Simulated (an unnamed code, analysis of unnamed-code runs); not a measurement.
# The substitutional impurity Br_O in Al2O3 (R-3c) at charge 0, part 2 of 2

One charge state (0) of a substitutional impurity in Al2O3 (R-3c), run in a cell of 80 host atoms with 1 O taken out and 1 Br put in.

unnamed code; plane-wave PAW DFT, PBE; relaxation and single points of a defect supercell.

So far: The structure; Relaxing the atoms, PBE.

## (3) Levels and charges at this geometry

Level of this step: plane-wave PAW DFT, PBE; single point of a neutral defect supercell on the structure relaxed with PBE; PAW set soft_1 (unnamed code).

This run also reports how far each state near the gap is spread, and the spin density at the nuclei.

The input, q0_M1.point/input.yaml:

```yaml
crystal:
  checkpoint: "../q0_M1.relax_smeared.run"
  host: checkpoint
basis:
  ecutwfc: 420
  xc_grid: 2
hamiltonian:
  xc: pbe
  pseudopotentials: { kind: paw, paw: { folder: soft_1 } }
kpoints:
  mp_grid: { grid: [1, 1, 1] }
magnetization:
  spin_polarized: true
  initial_magnetization: 1
  spin_locking: { lock_magnetization: hard }
scf:
  occupations: { method: fermi_dirac, width: 0.01 }
  max_iter: 100
output:
  forces: true
  eigenvalues: true
  charged_corrections:
    epsilon: [3.29, 3.29, 3.26]
    static_epsilon: [9.66, 9.66, 11.75]
    defect_position: [0.625, 0.278075, 0.471925]
  eigenstates: { localisation: true }
  populations: true
  efg: {}
  band_densities: [{ bands: [v1, v1] }, { bands: [c1, c1] }]
  write_density: true
  write_potential: true
  volumetric_format: npy
checkpoint:
  read: "../q0_M1.relax_smeared.run"
  write: "../q0_M1.point.run"
  compress: false
  write_wavefunctions: false
  write_every: 100000
```

Run with:

```sh
dft run input.yaml --threads 4 --pin off --max-ram 7536MiB --backend cpu --events-out ev --progress --plain --runs-dir out
```

Numbers of over 12 decimals in the logs are rounded to 6 here.

Output:

```text
[...]
crystal.checkpoint: the structure is that of <dir>, a `relax` run, at its step 6: its result, under pbe at a charge of 0 e; 80 atoms read, 0 with a starting moment; crystal.structure_sha256 for this input is
[...]
Crystal: 80 atoms, lattice volume = 700.532 Å³
Basis set: ecut = 420 eV, 13721 PW (Γ), exchange–correlation on 144×144×144 points (8 copies of the dense FFT grid, shifted against one another)
Bands: 273, of which v1, the nominal top of the filled ones, is band 193 counted from 1 (192 counted from 0)
Symmetry: 1 space group operations
[...]
k-points: 1
[...]
Starting moments: Σ|m| = 1 μB on 80 of 80 sites; this step starts from the density that it was given
[...]
SCF iter   1: F=—  HF=-46763.665312 eV  |F-HF|=—  |Δ(HF+E_count)|=         —  Δρ=1.57e-6 (↑1.57e-6 ↓1.55e-6)  dr2=5.16e-8  dr2_m=1.49e-10  M=1.000 μB ∫|m|=1.030 μB  β_m=0.30  ethr=4.22e-11  ⟨swp⟩=4.0  Hψ=1294  notcnv=0
[...]
SCF iter   2: F=-46763.665312 eV  HF=-46763.665312 eV  |F-HF|=6.04e-9  |Δ(HF+E_count)|=   3.96e-9  Δρ=1.11e-6 (↑1.11e-6 ↓1.11e-6)  dr2=2.73e-8  dr2_m=9.06e-11  M=1.000 μB ∫|m|=1.030 μB  ethr=1.34e-11  ⟨swp⟩=6.0  Hψ=2383  notcnv=0
SCF 1 converged in 2 iterations: F = -46763.665312 eV  dr2 = 2.73e-8
[...]
SCF converged after 2 iterations
Magnetization: 1.0000 μB (193.0000 up, 192.0000 down)
Absolute magnetization: 1.0305 μB (∫|ρ↑−ρ↓|, with the PAW one-centre terms)
[...]
Per-site moments (μB) at R_I (Å): [(0.00501287, 0.760470), (0.00341276, 0.725798), (0.00438659, 0.769493), [... 77 left out ...]
Free energy (F): -46763.665312 eV
[...]
Internal energy: -46763.665312 eV  (E = F + TS)
E sigma→0 (E₀):  -46763.665312 eV
Fermi energy:    13.469250 (↑ 14.409842, ↓ 10.677137) eV
[...]
--- Forces (eV/Å), atoms counted from 1 ---
  atom   1  Al    -0.00114842     0.00096190    -0.00446567
  atom   2  Al    -0.00734519    -0.00149969    -0.00194399
  [... 13 atoms left out ...]
  atom  16  O     -0.00146918     0.00297900     0.00065095
  [... 1 atom left out ...]
  atom  18  O     -0.00203111     0.00236043     0.00055988
  [... 22 atoms left out ...]
  atom  41  Al     0.00465022     0.00700307     0.00007826
  [... 7 atoms left out ...]
  atom  49  Br    -0.00194279     0.00760678    -0.00166343
  [... 3 atoms left out ...]
  atom  53  Al     0.00260524    -0.00425032    -0.00098090
  atom  54  Al     0.00248584    -0.00323724     0.00679663
  [... 2 atoms left out ...]
  atom  57  O      0.00202842     0.00448673    -0.00279203
  atom  58  O     -0.00171700     0.00204216    -0.00075129
  [... 21 atoms left out ...]
  atom  80  O     -0.00167559     0.00237811    -0.00284204
  max |Σ_I F_I| component: 7.34e-6 eV/Å
--- PAW observables at the nuclei: V_zz in 10²¹ V/m², potentials from the cell's mean, atoms counted from 1 ---
  [... 2 lines on atoms farther from the defect left out ...]
  atom   2  Al V_zz =    -1.900795   η = 0.9777   by run symmetry: allowed
            electrostatic potential = -1231.585535 V   contact ρ = 10124.634169 e/Å³   contact ρ_s (e/Å³): all electrons +0.506577, valence +0.517508
  [... 26 lines on atoms farther from the defect left out ...]
  atom  16  O  V_zz =    +3.513853   η = 0.7879   by run symmetry: allowed
[...]
atom  18  O  V_zz =    -3.806403   η = 0.7334   by run symmetry: allowed
[...]
atom  41  Al V_zz =    -1.899844   η = 0.9742   by run symmetry: allowed
[...]
atom  49  Br V_zz =   -12.883227   η = 0.6592   by run symmetry: allowed
[...]
atom  53  Al V_zz =    -1.919841   η = 0.9450   by run symmetry: allowed
[...]
atom  54  Al V_zz =    -1.915893   η = 0.9423   by run symmetry: allowed
[...]
atom  57  O  V_zz =    -3.391737   η = 0.6742   by run symmetry: allowed
[...]
atom  58  O  V_zz =    -3.806760   η = 0.7331   by run symmetry: allowed
[...]
atom  80  O  V_zz =    +3.515897   η = 0.7889   by run symmetry: allowed
[...]
--- Band table (eV) ---
[...]
--- Löwdin populations: 80 sites ---
  site symbol       q [e]    m [muB]
     0     Al      1.7319     0.0220
     1     Al      1.8582     0.0193
  [... 13 atoms left out ...]
    15      O      6.7948     0.0068
  [... 1 atom left out ...]
    17      O      6.7934     0.0069
  [... 22 atoms left out ...]
    40     Al      1.8583     0.0193
  [... 7 atoms left out ...]
    48     Br      6.6922     0.0056
  [... 3 atoms left out ...]
    52     Al      1.8212     0.0261
    53     Al      1.8213     0.0261
  [... 2 atoms left out ...]
    56      O      6.7921     0.0071
    57      O      6.7933     0.0069
  [... 21 atoms left out ...]
    79      O      6.7948     0.0068
  spilling = 0.007697 (of n_electrons = 385.000000)
--- Band densities, each state counted as filled ---
  window                                       electrons  max residual (eV)  cut levels
  bands: [v1, v1]                    1.000000 + 1.000000             1.3e-5           0
  bands: [c1, c1]                    1.000000 + 1.000000             1.7e-5           0
```

The job ended after 16 s (4 threads of Arm Neoverse V1, shared host; peak memory 1.3 GiB).

From eigenstates.tsv, first k-point; energies on the run's zero. The participation number counts the atoms that a state is spread over, of 80; bands count from 0.

| spin | band | energy (eV) | occupation | participation | largest share on | share |
| --- | --- | --- | --- | --- | --- | --- |
| down | 186 | 7.446 | 1.00 | 28.8 | O27 | 0.09 |
| down | 187 | 7.454 | 1.00 | 33.4 | O10 | 0.08 |
| down | 188 | 7.498 | 1.00 | 42.2 | O19 | 0.04 |
| down | 189 | 7.650 | 1.00 | 27.4 | Br49 | 0.09 |
| down | 190 | 7.796 | 1.00 | 18.8 | Br49 | 0.14 |
| down | 191 | 7.858 | 1.00 | 12.8 | Br49 | 0.20 |
| down | 192 | 13.496 | 0.00 | 79.1 | Al53 | 0.02 |
| down | 193 | 15.401 | 0.00 | 10.7 | Br49 | 0.20 |
| down | 194 | 15.729 | 0.00 | 13.2 | Br49 | 0.19 |
| down | 195 | 15.890 | 0.00 | 60.6 | Al53 | 0.03 |
| down | 196 | 15.963 | 0.00 | 55.6 | Br49 | 0.04 |
| up | 187 | 7.442 | 1.00 | 33.4 | O10 | 0.08 |
| up | 188 | 7.487 | 1.00 | 42.3 | O19 | 0.04 |
| up | 189 | 7.639 | 1.00 | 27.4 | Br49 | 0.09 |
| up | 190 | 7.785 | 1.00 | 18.8 | Br49 | 0.14 |
| up | 191 | 7.848 | 1.00 | 12.8 | Br49 | 0.20 |
| up | 192 | 13.443 | 1.00 | 79.0 | Al53 | 0.02 |
| up | 193 | 15.377 | 0.00 | 10.8 | Br49 | 0.20 |
| up | 194 | 15.700 | 0.00 | 13.7 | Br49 | 0.19 |
| up | 195 | 15.831 | 0.00 | 60.2 | Al53 | 0.03 |
| up | 196 | 15.915 | 0.00 | 54.9 | Br49 | 0.05 |
| up | 197 | 16.222 | 0.00 | 25.4 | Br49 | 0.13 |

Under PBE at the zone centre alone, the highest filled state is spin up, spread over 79 of 80 atoms, and the lowest empty one, 0.05 eV above it, is spin down, spread over 79 of 80 atoms.

Valence electrons by atom (Löwdin), nearest atoms first, with the excess over far atoms of the same element, which can also hold differences between inequivalent host sites (the log counts sites from 0):

| atom | distance from the centre (Å) | electrons | excess |
| --- | --- | --- | --- |
| Br49 | 0.17 | 6.692 | - |
| Al54 | 2.20 | 1.821 | 0.085 |
| Al53 | 2.21 | 1.821 | 0.085 |
| Al41 | 2.29 | 1.858 | 0.122 |
| Al2 | 2.30 | 1.858 | 0.122 |
| O80 | 2.57 | 6.795 | 0.002 |
| O16 | 2.57 | 6.795 | 0.002 |
| O58 | 2.71 | 6.793 | 0.001 |

The atoms' spheres hold 0.40 of the 1 μB, none over 0.01 μB.

Contact couplings A = (2/3) μ0 ge μB gN μN ρs / (2S h), for each element's most abundant magnetic isotope:

| atom | isotope | distance from the centre (Å) | contact spin density (e/Å³) | A (MHz) |
| --- | --- | --- | --- | --- |
| Br49 | 79Br | 0.17 | 2.13 | 354.6 |
| Al62 | 27Al | 3.22 | 0.744 | 128.5 |
| Al11 | 27Al | 3.22 | 0.744 | 128.4 |
| Al73 | 27Al | 3.45 | 0.696 | 120.2 |
| Al44 | 27Al | 3.45 | 0.696 | 120.2 |
| Al53 | 27Al | 2.21 | 0.661 | 114.2 |
| Al54 | 27Al | 2.20 | 0.660 | 114.0 |
| Al63 | 27Al | 3.62 | 0.655 | 113.2 |
| Al64 | 27Al | 3.62 | 0.655 | 113.1 |
| Al42 | 27Al | 3.98 | 0.635 | 109.6 |

Spin density in the ac plane at fractional y = 0.278, through the centre, with atoms of Al and O and Br within 0.45 Å of it.

Ten even steps from '_' (-0.01 × 1e-2 e/Å³) to '@' (1.54 × 1e-2 e/Å³), each cell a mean:
```
..__::@@@@..__....________________==@@++____..____________
..____::==::____....________________--==____....__________
__..____________........______________________......______
______________............________________......__......__
__________....::::::........__________......::::........__
__________......::::::......__________....::::::::......__
__________....................________..::::::............
..________................____________..::::..............
__............________________________........____________
________....____________________________..________________
__________________________________..____________..________
____::--..__________..__________..::....________..::______
____::%%%%..____________________........__________________
..____::++::____..________________........________________
..________________......______________..______..........__
______________............____________________............
__________....::::..........__________________....____..__
__________....::::::........__________________............
..________..................________......................
::....____......................____..::::....__..........
................____........____......::::..________......
______........__________....________....::..________......
__________....____________..____________....____..____....
____--++::__________::..________..----__________::::____..
```
Columns run along a (10.4 Å), rows up along c (10.4 Å). Atoms in or near the plane, at fractional coordinates: Al at (0.32, 0.32), O at (0.12, 0.47), Al at (0.33, 0.82), O at (0.37, 0.53), O at (0.13, 0.97), Al at (0.87, 0.29), O at (0.87, 0.03), Br at (0.62, 0.45), Al at (0.82, 0.83), O at (0.88, 0.53), O at (0.63, 0.97).

Valence density in the ac plane at fractional y = 0.278, through the centre, with atoms of Al and O and Br within 0.45 Å of it. It is the smooth field of the valence electrons, not physical close to the nuclei.

Values in e/Å³, 13 rows by 16 columns, each cell a mean:
```
0.3 2.7 5.4 1.3 0.3 0.9 1.4 0.5 0.3 2.7 5.2 1.2 0.3 0.9 1.3 0.4
0.2 0.2 0.7 0.7 0.2 0.1 0.2 0.2 0.2 0.2 0.7 0.6 0.2 0.1 0.2 0.2
0.6 0.4 0.1 0.1 0.1 0.1 0.2 0.3 0.6 0.5 0.1 0.1 0.1 0.1 0.2 0.3
0.4 0.7 0.3 0.1 0.1 0.1 0.2 0.2 0.4 0.9 0.4 0.1 0.1 0.1 0.2 0.2
0.1 0.2 0.2 0.2 0.2 0.1 0.1 0.1 0.2 0.3 0.3 0.2 0.2 0.1 0.1 0.1
0.4 0.9 0.4 0.2 0.8 1.4 0.4 0.2 0.5 0.8 0.5 0.2 0.5 1.3 0.6 0.2
0.6 4.2 4.5 0.6 0.5 2.3 1.7 0.3 0.7 0.9 0.8 0.7 0.4 1.8 2.2 0.5
0.2 0.9 2.8 1.2 0.3 0.4 0.6 0.3 0.2 0.8 0.9 1.1 0.4 0.3 0.6 0.4
0.3 0.2 0.2 0.2 0.2 0.1 0.2 0.2 0.3 0.2 0.4 0.5 0.4 0.2 0.1 0.2
0.5 0.9 0.3 0.1 0.1 0.1 0.2 0.2 0.6 0.6 0.2 0.1 0.1 0.1 0.2 0.2
0.2 0.5 0.5 0.1 0.1 0.1 0.1 0.1 0.2 0.4 0.3 0.1 0.1 0.1 0.1 0.2
0.2 0.3 0.2 0.2 0.3 0.3 0.1 0.1 0.2 0.3 0.2 0.2 0.4 0.5 0.2 0.1
0.6 2.6 1.7 0.3 0.5 2.0 1.4 0.3 0.6 2.8 1.8 0.3 0.7 2.5 1.4 0.3
```
Columns run along a (10.4 Å), rows up along c (10.4 Å). Atoms in or near the plane, at fractional coordinates: Al at (0.32, 0.32), O at (0.12, 0.47), Al at (0.33, 0.82), O at (0.37, 0.53), O at (0.13, 0.97), Al at (0.87, 0.29), O at (0.87, 0.03), Br at (0.62, 0.45), Al at (0.82, 0.83), O at (0.88, 0.53), O at (0.63, 0.97).

Electrostatic potential energy in the ac plane at fractional y = 0.278, through the centre, with atoms of Al and O and Br within 0.45 Å of it. With pseudopotentials it is smooth inside the atoms' cores, unlike the true potential.

Ten even steps from '0' (-28 eV) to '9' (13 eV), each cell a mean:
```
87200388884368885000688863588
88730166667788888621475567888
99997676565689999987775665799
99999997588568999999986697579
99999998667657989999997666568
87899999875557887899999865568
88778999998878987778999998888
98766899999999998767899999999
99765689999999998866789999999
99876678999999988877789999999
98668888735899863357889646899
86103899721489850002789721488
87200388873379871000278963378
89731266667889986100047778889
99997775565789999731157655789
99999986688579999987677656568
89999998667658999999998756756
87789999865557888899999975555
88778999998778887788999998766
88767899999999987667899999988
99876689999999998655789999999
99987678999999999876789889999
98678888855899996678888536899
86103888841378883015888611588
```
Columns run along a (10.4 Å; values clipped at the 3rd and 97th percentile), rows up along c (10.4 Å). Atoms in or near the plane, at fractional coordinates: Al at (0.32, 0.32), O at (0.12, 0.47), Al at (0.33, 0.82), O at (0.37, 0.53), O at (0.13, 0.97), Al at (0.87, 0.29), O at (0.87, 0.03), Br at (0.62, 0.45), Al at (0.82, 0.83), O at (0.88, 0.53), O at (0.63, 0.97).

From the caveats of place-levels on the PBE run of this state at the zone centre alone, each cut to its opening words:

- charge 0 (1 μB): its only k-point is the zone centre, where a defect's energies can be off by tenths of an eV or more
- charge 0 (1 μB): flagged: stability check not made

## (4) What came out

```
charge                                                                 : 0
total moment                                                           : 1.00 μB, locked in the input
energy gained in the first finished relaxation of this state as set up : 7.93 eV, from the randomly displaced start
largest displacement from the ideal sites                              : 0.42 Å
neighbours of Br49                                                     : Al 2.21, Al 2.21, Al 2.33, Al 2.33, O 2.72, O 2.72, O 2.73, O 2.73, O 2.75, O 2.75 Å
move of Br49 off its site                                              : 0.18 Å
highest filled state at the first k-point                              : spin up, spread over 79 of 80 atoms
lowest empty state at the first k-point                                : 0.05 eV above it, spin down, spread over 79 of 80 atoms
```

What this shows: At charge 0 the cell relaxes by 7.93 eV from its start (a figure that depends in part on that start) in its first finished relaxation; after the last one (PBE) atoms stand up to 0.42 Å from the ideal sites; at the first k-point the highest filled state is spread over 79 of 80 atoms and the lowest empty one lies 0.05 eV above it. place-levels (PBE) holds charge 0 at 1 μB, and puts (+1/0) at 5.67 eV above the valence top, with a gap of 5.85 eV. The energy fell by 7.927 eV from the randomly displaced start; against the sites as typed, Al2 ends farthest off, by 0.42 Å, once the mean shift is taken out. Under PBE the spin or a carrier reads as spread out; as far as it is, those hyperfine couplings shrink as the cell grows and aren't those of a centre alone. What this leaves open: sampling at the zone centre alone can move energies of charged and open-shell states by tenths of an eV or more in cells of this size; PBE makes the gap too small and tends to spread out bound carriers.

[Logs are printed without paths, hosts, clocks, repeated set-up lines and the standing remarks that a program may print on its own settings, such as how far it seeks lower states.]

[Hosts, paths, dates, database ids (printed as entryN), source tags and the programs' standing remarks are cut or masked in the printed files.]

[A defect's name tells the site on which it was built; relaxed atoms can leave that site.]

[For some hosts the program warned that the k-mesh of the response run may be too coarse for force constants and the static dielectric constant; such warnings are not shown here.]
